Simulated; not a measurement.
# BP (F-43m): Li_B, q = +1

One charge state (+1) of a substitutional impurity in BP (F-43m), run in a cell of 54 host atoms with 1 B taken out and 1 Li put in.

Program: an electronic-structure code. Level of theory: plane-wave PAW DFT, r2SCAN; relaxation and single points of a defect supercell at fixed charge in a uniform background. Results are calculated unless marked as measured.

## 1. Set-up

The cell holds 54 atoms: 26 B, 27 P and 1 Li. Cell: a = 9.623 Å, b = 9.623 Å, c = 9.623 Å, α = 60.0°, β = 60.0°, γ = 60.0°. It derives from BP (space group F-43m). Nearest the centre at fractional (0.667, 0.333, 0.667): Li47 at 0.00 Å, P22 at 1.96 Å, P40 at 1.96 Å, P24 at 1.96 Å, P28 at 1.96 Å, B41 at 3.21 Å, B35 at 3.21 Å, B29 at 3.21 Å. The cell carries charge +1.

Known beforehand: the electronic dielectric constant, 9.31, and the static one, 9.42, computed on the host (DFPT, PBEsol, on the r2SCAN cell), and a cell off the functional's own equilibrium shifts the ionic part.

The cell's shortest repeat is 9.6 Å.

Spin is on, and the cell's moment is fixed at 3 μB.

## 2. Geometry, r2SCAN

Each atom starts 0.05 Å or so off its site in a random direction: a symmetric start keeps its symmetry, and would miss off-centre moves and Jahn–Teller distortions. Forces are taken on a 2×2×2 shifted mesh. The cell holds 1 electron fewer than the neutral one, with a uniform background that keeps it neutral on the whole. The moment is locked at 3 μB to get this spin state; other moments, where tried, are runs of their own.

Contents of qp1_M3.relax/input.yaml:

```yaml
crystal:
  lattice:
    - [0.0, 6.80455623, 6.80455623]
    - [6.80455623, 0.0, 6.80455623]
    - [6.80455623, 6.80455623, 0.0]
  atoms:
    - { symbol: B, position: [0.0, 0.0, 0.0] }
    - { symbol: P, position: [0.25, 0.25, 0.25] }
    - { symbol: B, position: [0.0, 0.0, 0.33333333] }
    - { symbol: P, position: [0.25, 0.25, 0.58333333] }
    - { symbol: B, position: [0.0, 0.0, 0.66666667] }
    - { symbol: P, position: [0.25, 0.25, 0.91666667] }
    - { symbol: B, position: [0.0, 0.33333333, 0.0] }
    - { symbol: P, position: [0.25, 0.58333333, 0.25] }
    - { symbol: B, position: [0.0, 0.33333333, 0.33333333] }
    - { symbol: P, position: [0.25, 0.58333333, 0.58333333] }
    - { symbol: B, position: [0.0, 0.33333333, 0.66666667] }
    - { symbol: P, position: [0.25, 0.58333333, 0.91666667] }
    - { symbol: B, position: [0.0, 0.66666667, 0.0] }
    - { symbol: P, position: [0.25, 0.91666667, 0.25] }
    - { symbol: B, position: [0.0, 0.66666667, 0.33333333] }
    - { symbol: P, position: [0.25, 0.91666667, 0.58333333] }
    - { symbol: B, position: [0.0, 0.66666667, 0.66666667] }
    - { symbol: P, position: [0.25, 0.91666667, 0.91666667] }
    - { symbol: B, position: [0.33333333, 0.0, 0.0] }
    - { symbol: P, position: [0.58333333, 0.25, 0.25] }
    - { symbol: B, position: [0.33333333, 0.0, 0.33333333] }
    - { symbol: P, position: [0.58333333, 0.25, 0.58333333] }
    - { symbol: B, position: [0.33333333, 0.0, 0.66666667] }
    - { symbol: P, position: [0.58333333, 0.25, 0.91666667] }
    - { symbol: B, position: [0.33333333, 0.33333333, 0.0] }
    - { symbol: P, position: [0.58333333, 0.58333333, 0.25] }
    - { symbol: B, position: [0.33333333, 0.33333333, 0.33333333] }
    - { symbol: P, position: [0.58333333, 0.58333333, 0.58333333] }
    - { symbol: B, position: [0.33333333, 0.33333333, 0.66666667] }
    - { symbol: P, position: [0.58333333, 0.58333333, 0.91666667] }
    - { symbol: B, position: [0.33333333, 0.66666667, 0.0] }
    - { symbol: P, position: [0.58333333, 0.91666667, 0.25] }
    - { symbol: B, position: [0.33333333, 0.66666667, 0.33333333] }
    - { symbol: P, position: [0.58333333, 0.91666667, 0.58333333] }
    - { symbol: B, position: [0.33333333, 0.66666667, 0.66666667] }
    - { symbol: P, position: [0.58333333, 0.91666667, 0.91666667] }
    - { symbol: B, position: [0.66666667, 0.0, 0.0] }
    - { symbol: P, position: [0.91666667, 0.25, 0.25] }
    - { symbol: B, position: [0.66666667, 0.0, 0.33333333] }
    - { symbol: P, position: [0.91666667, 0.25, 0.58333333] }
    - { symbol: B, position: [0.66666667, 0.0, 0.66666667] }
    - { symbol: P, position: [0.91666667, 0.25, 0.91666667] }
    - { symbol: B, position: [0.66666667, 0.33333333, 0.0] }
    - { symbol: P, position: [0.91666667, 0.58333333, 0.25] }
    - { symbol: B, position: [0.66666667, 0.33333333, 0.33333333] }
    - { symbol: P, position: [0.91666667, 0.58333333, 0.58333333] }
    - { symbol: Li, position: [0.66666667, 0.33333333, 0.66666667] }
    - { symbol: P, position: [0.91666667, 0.58333333, 0.91666667] }
    - { symbol: B, position: [0.66666667, 0.66666667, 0.0] }
    - { symbol: P, position: [0.91666667, 0.91666667, 0.25] }
    - { symbol: B, position: [0.66666667, 0.66666667, 0.33333333] }
    - { symbol: P, position: [0.91666667, 0.91666667, 0.58333333] }
    - { symbol: B, position: [0.66666667, 0.66666667, 0.66666667] }
    - { symbol: P, position: [0.91666667, 0.91666667, 0.91666667] }
  host:
    repeats: [3, 3, 3]
    atoms:
      - { symbol: B, position: [0.0, 0.0, 0.0] }
      - { symbol: P, position: [0.75, 0.75, 0.75] }
total_charge: 1
basis:
  ecutwfc: 500
  xc_grid: 2
hamiltonian:
  xc: r2scan
  pseudopotentials: { kind: paw, paw: { folder: soft_1 } }
kpoints:
  mp_grid: { grid: [2, 2, 2], shift: [0.5, 0.5, 0.5] }
magnetization:
  spin_polarized: true
  initial_magnetization: 3
  spin_locking: { lock_magnetization: hard }
scf:
  occupations: { method: fixed }
  max_iter: 60
output:
  forces: true
  charged_corrections:
    epsilon: 9.31
    static_epsilon: 9.42
    defect_position: [0.666667, 0.333333, 0.666667]
relax:
  f_tol: 0.02
  max_steps: 80
  random_displacement: { amplitude: 0.05, seed: 631 }
checkpoint:
  write: "../qp1_M3.relax.run"
  compress: false
  write_wavefunctions: true
  write_every: 100000
```

On the command line:

```
dft run input.yaml --threads 4 --pin off --max-ram 7536MiB --backend cpu --events-out ev --progress --plain --runs-dir out
```

Numbers of over 12 decimals in the logs are rounded to 6 here.

What it wrote:

```text
[... repeated set-up lines and file paths are left out, and long positions are rounded to six places ...]
Warning: This run holds its total moment fixed (magnetization.spin_locking.lock_magnetization: hard) and mixes its density by anderson or broyden (scf.mixing.algorithm, typed or taken by auto). [...]
Engine: dft, aarch64-unknown-linux-gnu
Pseudopotentials: kind: paw
Pseudopotential: B, paw, valence charge 3, recommended cutoff 500 eV (meta_gga), soft_1/B.paw
Pseudopotential: P, paw, valence charge 5, recommended cutoff 500 eV (meta_gga), soft_1/P.paw
Pseudopotential: Li, paw, valence charge 3, recommended cutoff 500 eV (meta_gga), soft_1/Li.paw
Functional definition: r2SCAN
  parameter k0 = 0.174
  parameter k1 = 0.065
  parameter a1 = 4.9479
  exchange = r2scan_x(k0 = k0, k1 = k1, a1 = a1)
  correlation = r2scan_c
Crystal: 54 atoms, lattice volume = 630.129 Å³
Basis set: ecut = 500 eV, 16049 PW (Γ), exchange–correlation on 144×144×144 points (8 copies of the dense FFT grid, shifted against one another)
Bands: 163, of which v1, the nominal top of the filled ones, is band 108 counted from 1 (107 counted from 0)
Symmetry: 1 space group operations
k-points: 4 of 8 (time reversal used)
Non-local potential: B, projectors of the file, l = 0: 2, l = 1: 2, l = 2: 1
Non-local potential: P, projectors of the file, l = 0: 2, l = 1: 2, l = 2: 1
Non-local potential: Li, projectors of the file, l = 0: 3, l = 1: 2, l = 2: 1
PAW form: soft (Blöchl's): semilocal exchange-correlation on the pseudo side does not see the compensation charge
PAW frozen core: B, regenerated for the run's functional (the file was generated under x = pbe(κ = 0.804, μ = 0.219515), c = pbe(β = 0.066725))
PAW frozen core: P, regenerated for the run's functional (the file was generated under x = pbe(κ = 0.804, μ = 0.219515), c = pbe(β = 0.066725))
PAW one-centre angular grid: B, 302 points (default); XC on 223 of its mesh's 2233 points in the sphere
PAW one-centre angular grid: P, 302 points (default); XC on 160 Gauss nodes
PAW one-centre angular grid: Li, 302 points (default); XC on 295 of its mesh's 2161 points in the sphere
Initial density: superposition of atomic densities (chi_scale 0.1, normalization cell, long waves kept (reshape's long-wave potential 0.08 eV rms))
Starting moments: Σ|m| = 3 μB on 54 of 54 sites
Initial wavefunctions: pseudopotential atomic-orbital guess
Functional: x = r2scan, c = r2scan; τ floored in thin density (d = 2e-4 eV/Å³)
SCF iter   1: F=—  HF=-24811.282305 eV  |F-HF|=—  |Δ(HF+E_count)|=         —  Δρ=4.26e-2 (↑4.26e-2 ↓4.01e-2)  dr2=5.16e1  dr2_τ=1.30e0  dr2_m=3.24e-2  M=3.000 μB ∫|m|=3.000 μB  β_m=1.20  ethr=3.10e-3  ⟨swp⟩=5.8  Hψ=4927  notcnv=0  defer=396
preconditioner: auto → Resta (q_TF=auto, 2.281 Å⁻¹)  ε∞=4.5  [insulator: Δε(μ)=0.096 eV  Ē_g=11.599 eV  n_scr=136 (ndim 8)  ℏωp=21.6 eV  f_vac=0.000  ε∞_Penn≈4.5]
spin=Collinear: Resta preconditioning applied to the charge; magnetization (m = ρ↑ − ρ↓) channel mixes plain (no charge-response kernel on spin).
SCF iter   2: F=—  HF=-24804.649473 eV  |F-HF|=—  |Δ(HF+E_count)|=    6.63e0  Δρ=2.90e-2 (↑2.90e-2 ↓2.86e-2)  dr2=2.26e1  dr2_τ=4.43e-2  dr2_m=1.18e-2  M=3.000 μB ∫|m|=3.100 μB  β_m=1.20  ethr=3.10e-3  ⟨swp⟩=2.6  Hψ=2105  notcnv=0  defer=422  κ⁻¹=1.0e0(r=1)
SCF iter   3: F=—  HF=-24801.509600 eV  |F-HF|=—  |Δ(HF+E_count)|=    3.14e0  Δρ=1.14e-2 (↑1.05e-2 ↓1.14e-2)  dr2=2.97e0  dr2_τ=1.05e-2  dr2_m=8.92e-3  M=3.000 μB ∫|m|=3.155 μB  β_m=1.20  ethr=3.10e-3  ⟨swp⟩=3.4  Hψ=1844  notcnv=0  defer=415  κ⁻¹=5.2e-2(r=2)
SCF iter   4: F=—  HF=-24801.374740 eV  |F-HF|=—  |Δ(HF+E_count)|=   1.35e-1  Δρ=6.01e-3 (↑6.01e-3 ↓5.74e-3)  dr2=9.54e-1  dr2_τ=2.95e-3  dr2_m=1.77e-3  M=3.000 μB ∫|m|=3.086 μB  β_m=1.20  ethr=1.38e-3  ⟨swp⟩=2.1  Hψ=1414  notcnv=0  defer=425  κ⁻¹=1.7e-2(r=3)
SCF iter   5: F=—  HF=-24801.356950 eV  |F-HF|=—  |Δ(HF+E_count)|=   1.78e-2  Δρ=2.23e-3 (↑1.76e-3 ↓2.23e-3)  dr2=1.70e-1  dr2_τ=5.36e-4  dr2_m=3.35e-3  M=3.000 μB ∫|m|=3.066 μB  β_m=1.20  ethr=4.44e-4  ⟨swp⟩=3.6  Hψ=1814  notcnv=0  defer=427  κ⁻¹=1.3e-3(r=4)
SCF iter   6: F=—  HF=-24801.360459 eV  |F-HF|=—  |Δ(HF+E_count)|=   3.51e-3  Δρ=1.47e-3 (↑1.41e-3 ↓1.47e-3)  dr2=5.92e-2  dr2_τ=1.44e-4  dr2_m=3.36e-4  M=3.000 μB ∫|m|=3.073 μB  β_m=1.20  ethr=7.88e-5  ⟨swp⟩=3.1  Hψ=1345  notcnv=0  defer=428  κ⁻¹=6.8e-4(r=5)
SCF iter   7: F=—  HF=-24801.361588 eV  |F-HF|=—  |Δ(HF+E_count)|=   1.13e-3  Δρ=5.64e-4 (↑5.64e-4 ↓5.23e-4)  dr2=4.35e-3  dr2_τ=9.77e-5  dr2_m=3.64e-4  M=3.000 μB ∫|m|=3.073 μB  β_m=1.20  ethr=2.75e-5  ⟨swp⟩=2.4  Hψ=1664  notcnv=0  defer=428  κ⁻¹=2.9e-4(r=6)
SCF iter   8: F=—  HF=-24801.364231 eV  |F-HF|=—  |Δ(HF+E_count)|=   2.64e-3  Δρ=3.63e-4 (↑3.38e-4 ↓3.63e-4)  dr2=1.50e-3  dr2_τ=4.38e-5  dr2_m=4.73e-5  M=3.000 μB ∫|m|=3.072 μB  β_m=1.20  ethr=2.02e-6  ⟨swp⟩=2.4  Hψ=2182  notcnv=0  defer=428  κ⁻¹=3.9e-5(r=7)
SCF iter   9: F=—  HF=-24801.364887 eV  |F-HF|=—  |Δ(HF+E_count)|=   6.56e-4  Δρ=2.65e-4 (↑2.34e-4 ↓2.65e-4)  dr2=1.04e-3  dr2_τ=1.64e-5  dr2_m=2.10e-5  M=3.000 μB ∫|m|=3.073 μB  β_m=1.20  ethr=7.00e-7  ⟨swp⟩=2.4  Hψ=1872  notcnv=0  defer=428  κ⁻¹=6.4e-6(r=8)
SCF iter  10: F=—  HF=-24801.365227 eV  |F-HF|=—  |Δ(HF+E_count)|=   3.40e-4  Δρ=1.02e-4 (↑1.02e-4 ↓9.76e-5)  dr2=1.26e-4  dr2_τ=2.70e-6  dr2_m=7.24e-6  M=3.000 μB ∫|m|=3.073 μB  β_m=1.20  ethr=4.82e-7  ⟨swp⟩=2.4  Hψ=1714  notcnv=0  defer=428  κ⁻¹=4.8e-6(r=8)
SCF iter  11: F=—  HF=-24801.365318 eV  |F-HF|=—  |Δ(HF+E_count)|=   9.15e-5  Δρ=6.76e-5 (↑4.13e-5 ↓6.76e-5)  dr2=8.05e-5  dr2_τ=5.46e-7  dr2_m=7.83e-6  M=3.000 μB ∫|m|=3.072 μB  β_m=1.20  ethr=5.84e-8  ⟨swp⟩=2.5  Hψ=1782  notcnv=0  defer=428  κ⁻¹=1.1e-5(r=8)
SCF iter  12: F=—  HF=-24801.365338 eV  |F-HF|=—  |Δ(HF+E_count)|=   1.92e-5  Δρ=2.87e-5 (↑1.89e-5 ↓2.87e-5)  dr2=1.39e-5  dr2_τ=9.27e-8  dr2_m=1.44e-6  M=3.000 μB ∫|m|=3.072 μB  β_m=1.20  ethr=3.75e-8  ⟨swp⟩=2.5  Hψ=1780  notcnv=0  defer=428  κ⁻¹=6.2e-6(r=8)
SCF iter  13: F=-24801.365341 eV  HF=-24801.365342 eV  |F-HF|=7.98e-7  |Δ(HF+E_count)|=   4.37e-6  Δρ=7.62e-6 (↑6.14e-6 ↓7.62e-6)  dr2=1.29e-6  dr2_τ=2.06e-8  dr2_m=4.19e-8  M=3.000 μB ∫|m|=3.072 μB  ethr=4.65e-9  ⟨swp⟩=5.1  Hψ=3839  notcnv=0
SCF 1 converged in 13 iterations: F = -24801.365341 eV  dr2 = 1.29e-6
  greatest PAW one-centre occupation: 1.000 electrons in one spin orbital (limit 2), on the Li atom at site 46 (counted from 0), in its partial waves of l = 0
relax step   1: F+E_penalty+E_count = -24801.36534127 eV  Δ(F+E_penalty+E_count) = +0.000e0 eV  max|allowed force component| = 2.808e0 eV/Å  Δτ_max = 0.0000 Å  (13 SCF iters, dr2 threshold 1.00e-5 eV, accepted)
[...]
SCF iter   3: F=—  HF=-24804.094295 eV  |F-HF|=—  |Δ(HF+E_count)|=   1.43e-4  Δρ=7.63e-5 (↑7.63e-5 ↓7.59e-5)  dr2=7.03e-5  dr2_τ=6.66e-7  dr2_m=3.26e-7  M=3.000 μB ∫|m|=3.087 μB  β_m=1.20  ethr=1.30e-7  ⟨swp⟩=2.1  Hψ=1769  notcnv=0  defer=425  κ⁻¹=1.7e-1(r=2)
SCF iter   4: F=—  HF=-24804.094143 eV  |F-HF|=—  |Δ(HF+E_count)|=   1.52e-4  Δρ=3.56e-5 (↑3.44e-5 ↓3.56e-5)  dr2=1.79e-5  dr2_τ=1.13e-7  dr2_m=9.85e-8  M=3.000 μB ∫|m|=3.087 μB  β_m=1.20  ethr=3.27e-8  ⟨swp⟩=2.0  Hψ=1770  notcnv=0  defer=423  κ⁻¹=1.7e-2(r=3)
SCF iter   5: F=—  HF=-24804.094155 eV  |F-HF|=—  |Δ(HF+E_count)|=   1.18e-5  Δρ=1.05e-5 (↑1.05e-5 ↓9.10e-6)  dr2=1.46e-6  dr2_τ=1.70e-8  dr2_m=7.04e-8  M=3.000 μB ∫|m|=3.087 μB  β_m=1.20  ethr=8.34e-9  ⟨swp⟩=2.5  Hψ=1776  notcnv=0  defer=423  κ⁻¹=4.4e-3(r=4)
SCF iter   6: F=—  HF=-24804.094156 eV  |F-HF|=—  |Δ(HF+E_count)|=   8.30e-7  Δρ=4.57e-6 (↑4.57e-6 ↓4.10e-6)  dr2=3.81e-7  dr2_τ=1.39e-9  dr2_m=7.71e-9  M=3.000 μB ∫|m|=3.087 μB  β_m=1.20  ethr=6.79e-10  ⟨swp⟩=2.5  Hψ=1798  notcnv=0  defer=423  κ⁻¹=6.0e-4(r=5)
SCF iter   7: F=—  HF=-24804.094156 eV  |F-HF|=—  |Δ(HF+E_count)|=   1.17e-7  Δρ=2.23e-6 (↑1.85e-6 ↓2.23e-6)  dr2=7.79e-8  dr2_τ=4.47e-10  dr2_m=2.07e-9  M=3.000 μB ∫|m|=3.087 μB  β_m=1.20  ethr=4.65e-11  ⟨swp⟩=5.4  Hψ=4034  notcnv=0  κ⁻¹=1.4e-4(r=6)
SCF iter   8: F=-24804.094156 eV  HF=-24804.094156 eV  |F-HF|=9.94e-9  |Δ(HF+E_count)|=   7.77e-8  Δρ=8.99e-7 (↑8.34e-7 ↓8.99e-7)  dr2=1.42e-8  dr2_τ=1.08e-10  dr2_m=7.47e-10  M=3.000 μB ∫|m|=3.087 μB  ethr=3.62e-11  ⟨swp⟩=4.5  Hψ=3364  notcnv=0
SCF 6 converged in 8 iterations: F = -24804.094156 eV  dr2 = 1.42e-8
relax step   6: F+E_penalty+E_count = -24804.09415599 eV  Δ(F+E_penalty+E_count) = -5.514e-4 eV  max|allowed force component| = 4.048e-3 eV/Å  Δτ_max = 0.0192 Å  (8 SCF iters, accepted)
NSCF: frozen V_eff on 4 k-points
the band table was solved once a step of the walk had ended and its energy, with any forces and stress, was formed, with the checks that follow a solve (8167 applications of the Hamiltonian). They found nothing against the state; [...]
iter 1 solved again at ethr=6.62e-12 eV; its pass at ethr=3.10e-3 eV (dr2=1.42e-8 eV) is discarded
SCF iter   1: F=—  HF=-24804.094156 eV  |F-HF|=—  |Δ(HF+E_count)|=         —  Δρ=8.99e-7 (↑8.35e-7 ↓8.99e-7)  dr2=1.42e-8  dr2_τ=1.08e-10  dr2_m=7.51e-10  M=3.000 μB ∫|m|=3.087 μB  β_m=1.20  ethr=6.62e-12  ⟨swp⟩=1.0  Hψ=3640  notcnv=0
SCF iter   2: F=-24804.094156 eV  HF=-24804.094156 eV  |F-HF|=4.79e-9  |Δ(HF+E_count)|=   8.21e-9  Δρ=6.50e-7 (↑6.02e-7 ↓6.50e-7)  dr2=8.99e-9  dr2_τ=3.63e-11  dr2_m=8.01e-11  M=3.000 μB ∫|m|=3.087 μB  ethr=6.61e-12  ⟨swp⟩=4.0  Hψ=2882  notcnv=0
SCF 7 converged in 2 iterations: F = -24804.094156 eV  dr2 = 8.99e-9
NSCF: frozen V_eff on 4 k-points
the band table was solved once a step of the walk had ended and its energy, with any forces and stress, was formed, with the checks that follow a solve (4941 applications of the Hamiltonian). They found nothing against the state; [...]
SCF converged after 2 iterations
Stability not checked: this state was not tested for a lower state beside it, because the mixer in use, unlike msr1, does not test its closes by its own steps (another_mixer; see scf.mixing.algorithm and scf.lower_state_search)
Magnetization: 3.0000 μB (109.0000 up, 106.0000 down)
Absolute magnetization: 3.0890 μB (∫|ρ↑−ρ↓|, with the PAW one-centre terms)
Spin contamination: 0.0147 ħ² per cell (⟨S²⟩ above its minimum at these occupations)
Per-site moments (μB) at R_I (Å): [(0.00102221, 0.808016), (0.041541, 0.806279), (0.00164293, 0.808101), [... 51 left out ...]
Free energy (F): -24804.094156 eV
Harris-Foulkes:  -24804.094156 eV  (|F-HF|=4.79e-9)
Internal energy: -24804.094156 eV  (E = F + TS)
E sigma→0 (E₀):  -24804.094156 eV
Fermi energy:    9.041653 (↑ 9.241220, ↓ 8.545116) eV
--- Per-component energies (eV) ---
  E_band       = 417.262983
  E_kinetic    = 3219.520477
  E_local      = -1761.806825  (includes V_loc(G=0)·N_el)
  E_nonlocal   = 1023.434617
  E_hartree    = 500.759707
  E_xc         = -2709.277066
  E_vxc        = -2902.197446  (∫ρ·V_xc dr)
  E_paw        = -17377.628571  (= ΣΔE_a)
  E_vpaw       = -294.893175  (= ΣTr[D̂ρ^β])
  E_aug_tail   = 0.000144  (compensation charges beyond the density's cutoff)
  E_vtau       = 131.685850  (kinetic-family band-sum trace: ∫τ·v_τ [+ j·A + Jᵃ·Aᵃ] dr)
  E_ewald      = -7696.164400
  E_core_change = -2.932238  (= ΣΔE_core)
  E_smearing   = -0.000000  (= −TS)
  E_closure    = 0.000000  (closes the sum)
  E_deformation_potential = 16.290580  (in the stress; not in F)
  Σ components = -24804.094156   (vs F -24804.094156, Δ=0.00e0)
--- Forces (eV/Å), atoms counted from 1 ---
  atom   1  B      0.00130006    -0.00189754     0.00115418
  atom   2  P     -0.00208666    -0.00179389    -0.00011138
  [... 19 atoms left out ...]
  atom  22  P      0.00053355     0.00194768     0.00236328
  [... 1 atom left out ...]
  atom  24  P     -0.00379705    -0.00071610     0.00029448
  atom  25  B      0.00219305    -0.00065449     0.00100638
  [... 2 atoms left out ...]
  atom  28  P     -0.00208018    -0.00188254     0.00067602
  atom  29  B      0.00094085    -0.00224237    -0.00265244
  [... 5 atoms left out ...]
  atom  35  B     -0.00052371     0.00213736    -0.00213446
  [... 4 atoms left out ...]
  atom  40  P     -0.00272904     0.00243281     0.00102173
  atom  41  B     -0.00176519     0.00052420    -0.00133964
  [... 3 atoms left out ...]
  atom  45  B     -0.00265598    -0.00275246     0.00135153
  [... 1 atom left out ...]
  atom  47  Li     0.00122604     0.00035503    -0.00068459
  [... 7 atoms left out ...]
  max |Σ_I F_I| component: 1.00e-3 eV/Å
--- Charged-cell corrections in eV (Makov–Payne, q = +1.000 e, ε = 9.420) ---
  F (periodic)     = -24804.094156  (uncorrected; the corrections below are reported, never added to it)
  E_corr1          = +0.257494  (monopole, q²α_M/2εL)
  F Makov-Payne    = -24803.836662  (F + E_corr1; no measured alignment; for a localised charge, not one spread in a band: unchecked)
  no potential alignment in this run, which stands beside a crystal: run the host's input off dft write-host-input, and read the two finished runs by dft place-levels (neither reads a slab, a wire or a sheet, whose cell leaves a vacuum)
--- Band table (eV; the first three rows and the last of 8) ---
  k-point 0 ↑: bands = ["-37.3086", "-7.0288", "-6.0188", "-5.4218", [... 155 left out ...] "15.6348", "15.7199", "15.7201", "15.8107"]
  k-point 1 ↑: bands = ["-37.3086", "-6.6999", "-6.3445", "-5.9901", [... 155 left out ...] "15.5289", "15.7034", "15.7487", "15.7689"]
  [... further k-points left out ...]
--- Relaxed structure (6 steps of the walk, 6 accepted, 0 SCFs on fresh bases) ---
  F+E_penalty+E_count = -24804.09415599 eV   max|allowed force component| = 4.048e-3 eV/Å
  atoms:
    - { symbol: B, position: [-0.000229, 0.000149, 0.000923] }
    - { symbol: P, position: [0.249717, 0.249984, 0.250898] }
    [... 19 atoms left out ...]
    - { symbol: P, position: [0.574699, 0.241994, 0.575859] }
    [... 1 atom left out ...]
    - { symbol: P, position: [0.572375, 0.239696, 0.947905] }
    - { symbol: B, position: [0.329701, 0.334463, 0.002118] }
    [... 2 atoms left out ...]
    - { symbol: P, position: [0.572403, 0.613965, 0.573592] }
    - { symbol: B, position: [0.330641, 0.334408, 0.668255] }
    [... 5 atoms left out ...]
    - { symbol: B, position: [0.329702, 0.668275, 0.668318] }
    [... 4 atoms left out ...]
    - { symbol: P, position: [0.946593, 0.239743, 0.573584] }
    - { symbol: B, position: [0.667108, -0.002072, 0.668264] }
    [... 3 atoms left out ...]
    - { symbol: B, position: [0.667107, 0.334391, 0.331800] }
    [... 1 atom left out ...]
    - { symbol: Li, position: [0.668508, 0.335875, 0.669813] }
    [... 7 atoms left out ...]
```

Run time: 7.1 min. Hardware: 4 threads of Arm Neoverse V1, shared host; peak memory 3.6 GiB.

Relaxation path:

| step | energy less that of the first step (eV) | largest force component (eV/Å) |
| --- | --- | --- |
| 1 | 0.0000 | 2.8080 |
| 2 | -1.9720 | 1.5232 |
| 3 | -2.7179 | 0.1316 |
| 4 | -2.7270 | 0.0494 |
| 5 | -2.7283 | 0.0227 |
| 6 | -2.7288 | 0.0040 |

The atoms that moved most (Å, from the sites as typed, ahead of the random displacement, the mean shift of all atoms taken out):

| atom | dx | dy | dz | length |
| --- | --- | --- | --- | --- |
| P24 | 0.135 | 0.135 | -0.144 | 0.239 |
| P28 | 0.135 | -0.144 | 0.134 | 0.239 |
| P40 | -0.144 | 0.134 | 0.134 | 0.238 |
| P22 | -0.113 | -0.113 | -0.113 | 0.195 |
| Li47 | 0.031 | 0.031 | 0.030 | 0.053 |
| B35 | 0.015 | -0.017 | -0.013 | 0.026 |
| B25 | 0.015 | -0.014 | -0.017 | 0.026 |
| B37 | -0.013 | 0.015 | -0.017 | 0.026 |

The largest force component ends at 0.0040 eV/Å, within the tolerance of 0.02 eV/Å. The energy fell by 2.73 eV, counted from the randomly displaced start.

Neighbours of Li47 at the end:

| atom | distance (Å) |
| --- | --- |
| P40 | 2.186 |
| P28 | 2.186 |
| P24 | 2.186 |
| P22 | 2.213 |
| B43 | 3.181 |
| B53 | 3.182 |
| B11 | 3.182 |
| B25 | 3.230 |
| B37 | 3.230 |
| B35 | 3.230 |
| B51 | 3.231 |
| B5 | 3.231 |
| B9 | 3.231 |
| B29 | 3.266 |
| B41 | 3.266 |
| B45 | 3.267 |

(Part 1 of 2 ends here.)

[Logs are printed without paths, hosts, clocks, repeated set-up lines and the standing remarks that a program may print on its own settings, such as how far it seeks lower states.]

[Hosts, paths, dates, database ids (printed as entryN), source tags and the programs' standing remarks are cut or masked in the printed files.]

[A defect's name tells the site on which it was built; relaxed atoms can leave that site.]

[For some hosts the program warned that the k-mesh of the response run may be too coarse for force constants and the static dielectric constant; such warnings are not shown here.]
